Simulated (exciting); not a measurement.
# ZnSnO3: the Sn L₃ edge from the Bethe–Salpeter equation

Aim: the Sn L₃ absorption edge of ZnSnO3 with the electron–hole interaction treated explicitly, and what each term of the kernel does.

Method: X-ray absorption, core-level Bethe-Salpeter equation, exchange and statically screened direct term, Tamm-Dancoff, all-electron LAPW+lo LDA, in exciting sodium.

## (1) The structure

The structure is trigonal, space group R3c (No. 161). The conventional cell has a = 5.351 Å, b = 5.351 Å, c = 14.224 Å, α = 90.00°, β = 90.00°, γ = 120.00°. Sn has 6 O at 2.07 to 2.13 Å nearest. Nearest to Zn lie 6 O at 2.03 to 2.36 Å. Nearest to O lie 2 Zn at 2.03 to 2.36 Å and 2 Sn at 2.07 to 2.13 Å. Farther neighbours and most contacts between anions are not listed.

Structure file:

```xyz
10
Lattice="2.6754 1.5447 4.7415 -2.6754 1.5447 4.7415 0.0000 -3.0893 4.7415" Properties=species:S:1:pos:R:3 pbc="T T T"
Sn    0.0000    0.0000    7.1385
Sn    0.0000    0.0000    0.0262
Zn    0.0000    0.0000   11.1530
Zn    0.0000    0.0000    4.0408
O     0.7643   -1.4300    5.7499
O     0.8562    1.3769    5.7499
O    -1.6205    0.0531    5.7499
O    -1.0549   -1.4916    8.1207
O    -0.7643    1.6594    8.1207
O     1.8192   -0.1678    8.1207
```

Differences between curves are given as r.m.s. difference over r.m.s. height.

## (2) Ground state

The species files are the program's own, with muffin-tin radii set in the input.

input.xml reads:

```
<input>
  <title>ZnSnO3</title>
  <structure speciespath="." autormt="false" epslat="1.0e-5">
    <crystal>
      <basevect>5.0558583826 2.9190011981 8.9601025805</basevect>
      <basevect>-5.0558583826 2.9190011981 8.9601025805</basevect>
      <basevect>0.0000000000 -5.8380023963 8.9601025805</basevect>
    </crystal>
    <species speciesfile="Sn.xml" rmt="2.241">
      <atom coord="0.5018440000 0.5018440000 0.5018440000"/>
      <atom coord="0.0018440000 0.0018440000 0.0018440000"/>
    </species>
    <species speciesfile="Zn.xml" rmt="2.153">
      <atom coord="0.7840720000 0.7840720000 0.7840720000"/>
      <atom coord="0.2840720000 0.2840720000 0.2840720000"/>
    </species>
    <species speciesfile="O.xml" rmt="1.561">
      <atom coord="0.3927690000 0.1071060000 0.7128080000"/>
      <atom coord="0.7128080000 0.3927690000 0.1071060000"/>
      <atom coord="0.1071060000 0.7128080000 0.3927690000"/>
      <atom coord="0.2128080000 0.6071060000 0.8927690000"/>
      <atom coord="0.6071060000 0.8927690000 0.2128080000"/>
      <atom coord="0.8927690000 0.2128080000 0.6071060000"/>
    </species>
  </structure>
  <groundstate do="fromscratch" xctype="LDA_PW" ngridk="3 3 3" rgkmax="6.5" gmaxvr="14" nempty="8" swidth="0.001" maxscl="100" epsengy="1e-5"/>
</input>
```

Started as:

```sh
$ OMP_NUM_THREADS=1 mpirun -n 2 exciting
```

The log of the run:

```text
EXCITING SODIUM started
********************************************************************************
* Ground-state run starting from atomic densities                              *
********************************************************************************
+ Starting initialization                                                      +
 Lattice vectors (cartesian) :
      5.0558583826      2.9190011981      8.9601025805
     -5.0558583826      2.9190011981      8.9601025805
      0.0000000000     -5.8380023963      8.9601025805
 Reciprocal lattice vectors (cartesian) :
      0.6213767111      0.3587520114      0.2337467773
     -0.6213767111      0.3587520114      0.2337467773
      0.0000000000     -0.7175040229      0.2337467773
 Unit cell volume                           :     793.4022102564
 Brillouin zone volume                      :       0.3126411929
 Species :    1 (Sn)
     parameters loaded from                 :    Sn.xml
     name                                   :    tin
     nuclear charge                         :     -50.00000000
     electronic charge                      :      50.00000000
     atomic mass                            :  216395.09200000
     muffin-tin radius                      :       2.24100000
     # of radial points in muffin-tin       :     400
     atomic positions (lattice) :
       1 :   0.00000000  0.00000000  0.00000000
       2 :   0.50000000  0.50000000  0.50000000
 Species :    2 (Zn)
     parameters loaded from                 :    Zn.xml
     name                                   :    zinc
     nuclear charge                         :     -30.00000000
     electronic charge                      :      30.00000000
     atomic mass                            :  119198.67800000
     muffin-tin radius                      :       2.15300000
     # of radial points in muffin-tin       :     350
     atomic positions (lattice) :
       1 :   0.28222800  0.28222800  0.28222800
       2 :   0.78222800  0.78222800  0.78222800
 Species :    3 (O)
     parameters loaded from                 :    O.xml
     name                                   :    oxygen
     nuclear charge                         :      -8.00000000
     electronic charge                      :       8.00000000
     atomic mass                            :   29165.12203000
     muffin-tin radius                      :       1.56100000
     # of radial points in muffin-tin       :     250
     atomic positions (lattice) :
       1 :   0.89092500  0.60526200  0.21096400
       2 :   0.21096400  0.89092500  0.60526200
       3 :   0.60526200  0.21096400  0.89092500
       4 :   0.71096400  0.10526200  0.39092500
       5 :   0.10526200  0.39092500  0.71096400
       6 :   0.39092500  0.71096400  0.10526200
 Total number of atoms per unit cell        :      10
 Spin treatment                             :    spin-unpolarised
 Number of Bravais lattice symmetries       :      12
 Number of crystal symmetries               :       6
 k-point grid                               :       3    3    3
 Total number of k-points                   :      10
 k-point set is reduced with crystal symmetries
 R^MT_min * |G+k|_max (rgkmax)              :       6.50000000
 Species with R^MT_min                      :       3 (O)
 Maximum |G+k| for APW functions            :       4.16399744
 Maximum |G| for potential and density      :      14.00000000
 G-vector grid sizes                        :      48    48    48
 Total number of G-vectors                  :   36747
 Maximum angular momentum used for
     APW functions                          :       8
     computing H and O matrix elements      :       8
     potential and density                  :       8
     inner part of muffin-tin               :       2
 Total nuclear charge                       :    -208.00000000
 Total electronic charge                    :     208.00000000
 Total core charge                          :      96.00000000
 Total valence charge                       :     112.00000000
 Number of empty states                     :       8
 Total number of valence states             :      65
 Maximum Hamiltonian size                   :    1055
 Maximum number of plane-waves              :     973
 Total number of local-orbitals             :      82
 Exchange-correlation type                  :       3
     Perdew-Wang, Phys. Rev. B 45, 13244 (1992)
 Smearing scheme                            :    Gaussian
 Smearing width                             :       0.00100000
 Using multisecant Broyden potential mixing
+ Ending initialization                                                        +
********************************************************************************
* Groundstate module started                                                   *
********************************************************************************
 Output level for this task is set to normal
+ Self-consistent loop started                                                 +
 Density and potential initialised from atomic data
+ SCF iteration number :    1                                                  +
 Total energy                               :    -16368.30981689
 _______________________________________________________________
 Fermi energy                               :         0.15022702
 Kinetic energy                             :     17108.82135587
 Coulomb energy                             :    -32969.60170679
 Exchange energy                            :      -489.15060832
 Correlation energy                         :       -18.37885765
 DOS at Fermi energy (states/Ha/cell)       :         0.00000000
 Electron charges :
     core                                   :        96.00000000
     core leakage                           :         0.00194810
     valence                                :       112.00000000
     interstitial                           :        13.20066738
     charge in muffin-tin spheres :
                  atom     1    Sn          :        46.79594164
                  atom     2    Sn          :        46.79594164
                  atom     3    Zn          :        28.15716597
                  atom     4    Zn          :        28.15716597
                  atom     5     O          :         7.48218623
                  atom     6     O          :         7.48218623
                  atom     7     O          :         7.48218623
                  atom     8     O          :         7.48218623
                  atom     9     O          :         7.48218623
                  atom    10     O          :         7.48218623
     total charge in muffin-tins            :       194.79933262
     total charge                           :       208.00000000
 Estimated fundamental gap                  :         0.06317995
        valence-band maximum at    1      0.0000  0.0000  0.0000
     conduction-band minimum at    1      0.0000  0.0000  0.0000
[... further iterations ...]
| Convergence targets achieved. Performing final SCF iteration                 +
 Total energy                               :    -16383.45784935
 _______________________________________________________________
 Fermi energy                               :         0.17775962
 Kinetic energy                             :     17092.60419224
 Coulomb energy                             :    -32969.61648039
 Exchange energy                            :      -488.11782740
 Correlation energy                         :       -18.32773380
 DOS at Fermi energy (states/Ha/cell)       :         0.00000000
 Electron charges :
     core                                   :        96.00000000
     core leakage                           :         0.00189547
     valence                                :       112.00000000
     interstitial                           :        14.81981505
     charge in muffin-tin spheres :
                  atom     1    Sn          :        47.16982931
                  atom     2    Sn          :        47.16982931
                  atom     3    Zn          :        28.40450684
                  atom     4    Zn          :        28.40450684
                  atom     5     O          :         7.00525211
                  atom     6     O          :         7.00525211
                  atom     7     O          :         7.00525211
                  atom     8     O          :         7.00525211
                  atom     9     O          :         7.00525211
                  atom    10     O          :         7.00525211
     total charge in muffin-tins            :       193.18018495
     total charge                           :       208.00000000
 Estimated fundamental gap                  :         0.03632281
        valence-band maximum at    1      0.0000  0.0000  0.0000
     conduction-band minimum at    1      0.0000  0.0000  0.0000
+ Self-consistent loop stopped                                                 +
 STATE.OUT is written
********************************************************************************
* Groundstate module stopped                                                   *
********************************************************************************
 Total time spent (seconds)                 :       288.38
| EXCITING SODIUM stopped                                                      =
```

Run time: 4.8 min. Hardware: 2 MPI ranks of Intel Xeon at 2.70GHz, shared host.

The mesh shows a gap of 0.99 eV. Core levels (Dirac, from the valence top):

| atom | level | energy (eV) |
| --- | --- | --- |
| Sn | 2s1/2 | -4365.7 |
| Sn | 2p1/2 | -4079.8 |
| Sn | 2p3/2 | -3849.5 |
| Sn | 3s1/2 | -836.9 |
| Sn | 3p1/2 | -720.6 |
| Sn | 3p3/2 | -678.5 |
| Sn | 3d3/2 | -472.2 |
| Sn | 3d5/2 | -463.5 |
| Sn | 4s1/2 | -127.3 |

## (3) A richer basis for the empty states

Each species file gets more local orbitals, built from u and its energy derivative at 0.15 Ha and u at 0.9 Ha.

input.xml is that of step 2.

SPECIES.xml, added lines reads:

```
<lo l="L">  <!-- L = 0, 1, 2 -->
  <wf matchingOrder="0" trialEnergy="0.1500" searchE="false"/>
  <wf matchingOrder="1" trialEnergy="0.1500" searchE="false"/>
  <wf matchingOrder="0" trialEnergy="0.9000" searchE="false"/>
</lo>
```

Started as:

```sh
$ OMP_NUM_THREADS=1 mpirun -n 2 exciting
```

The log of the run:

```text
EXCITING SODIUM started
********************************************************************************
* Ground-state run starting from atomic densities                              *
********************************************************************************
+ Starting initialization                                                      +
[... lattice and species ...]
 Spin treatment                             :    spin-unpolarised
 Number of Bravais lattice symmetries       :      12
[...]
valence-band maximum at    1      0.0000  0.0000  0.0000
     conduction-band minimum at    1      0.0000  0.0000  0.0000
+ Self-consistent loop stopped                                                 +
 STATE.OUT is written
********************************************************************************
* Groundstate module stopped                                                   *
********************************************************************************
 Total time spent (seconds)                 :       229.53
| EXCITING SODIUM stopped                                                      =
[key lines of the parts left out:]
Total energy                               :    -16383.46081342
Fermi energy                               :         0.17834314
```

Elapsed: 3.9 min, on 2 MPI ranks.

Against the first ground state the total energy moves by -8 meV an atom and the gap by -0.01 eV.

(Part 1 of 3 ends here.)

[Banner, clock and machine lines of the logs are left out without a mark of their own.]

[Logs are printed without paths, hosts, clocks, repeated set-up lines and the standing remarks that a program may print on its own settings, such as how far it seeks lower states.]

[Hosts, paths, dates, database ids (printed as entryN), source tags and the programs' standing remarks are cut or masked in the printed files.]
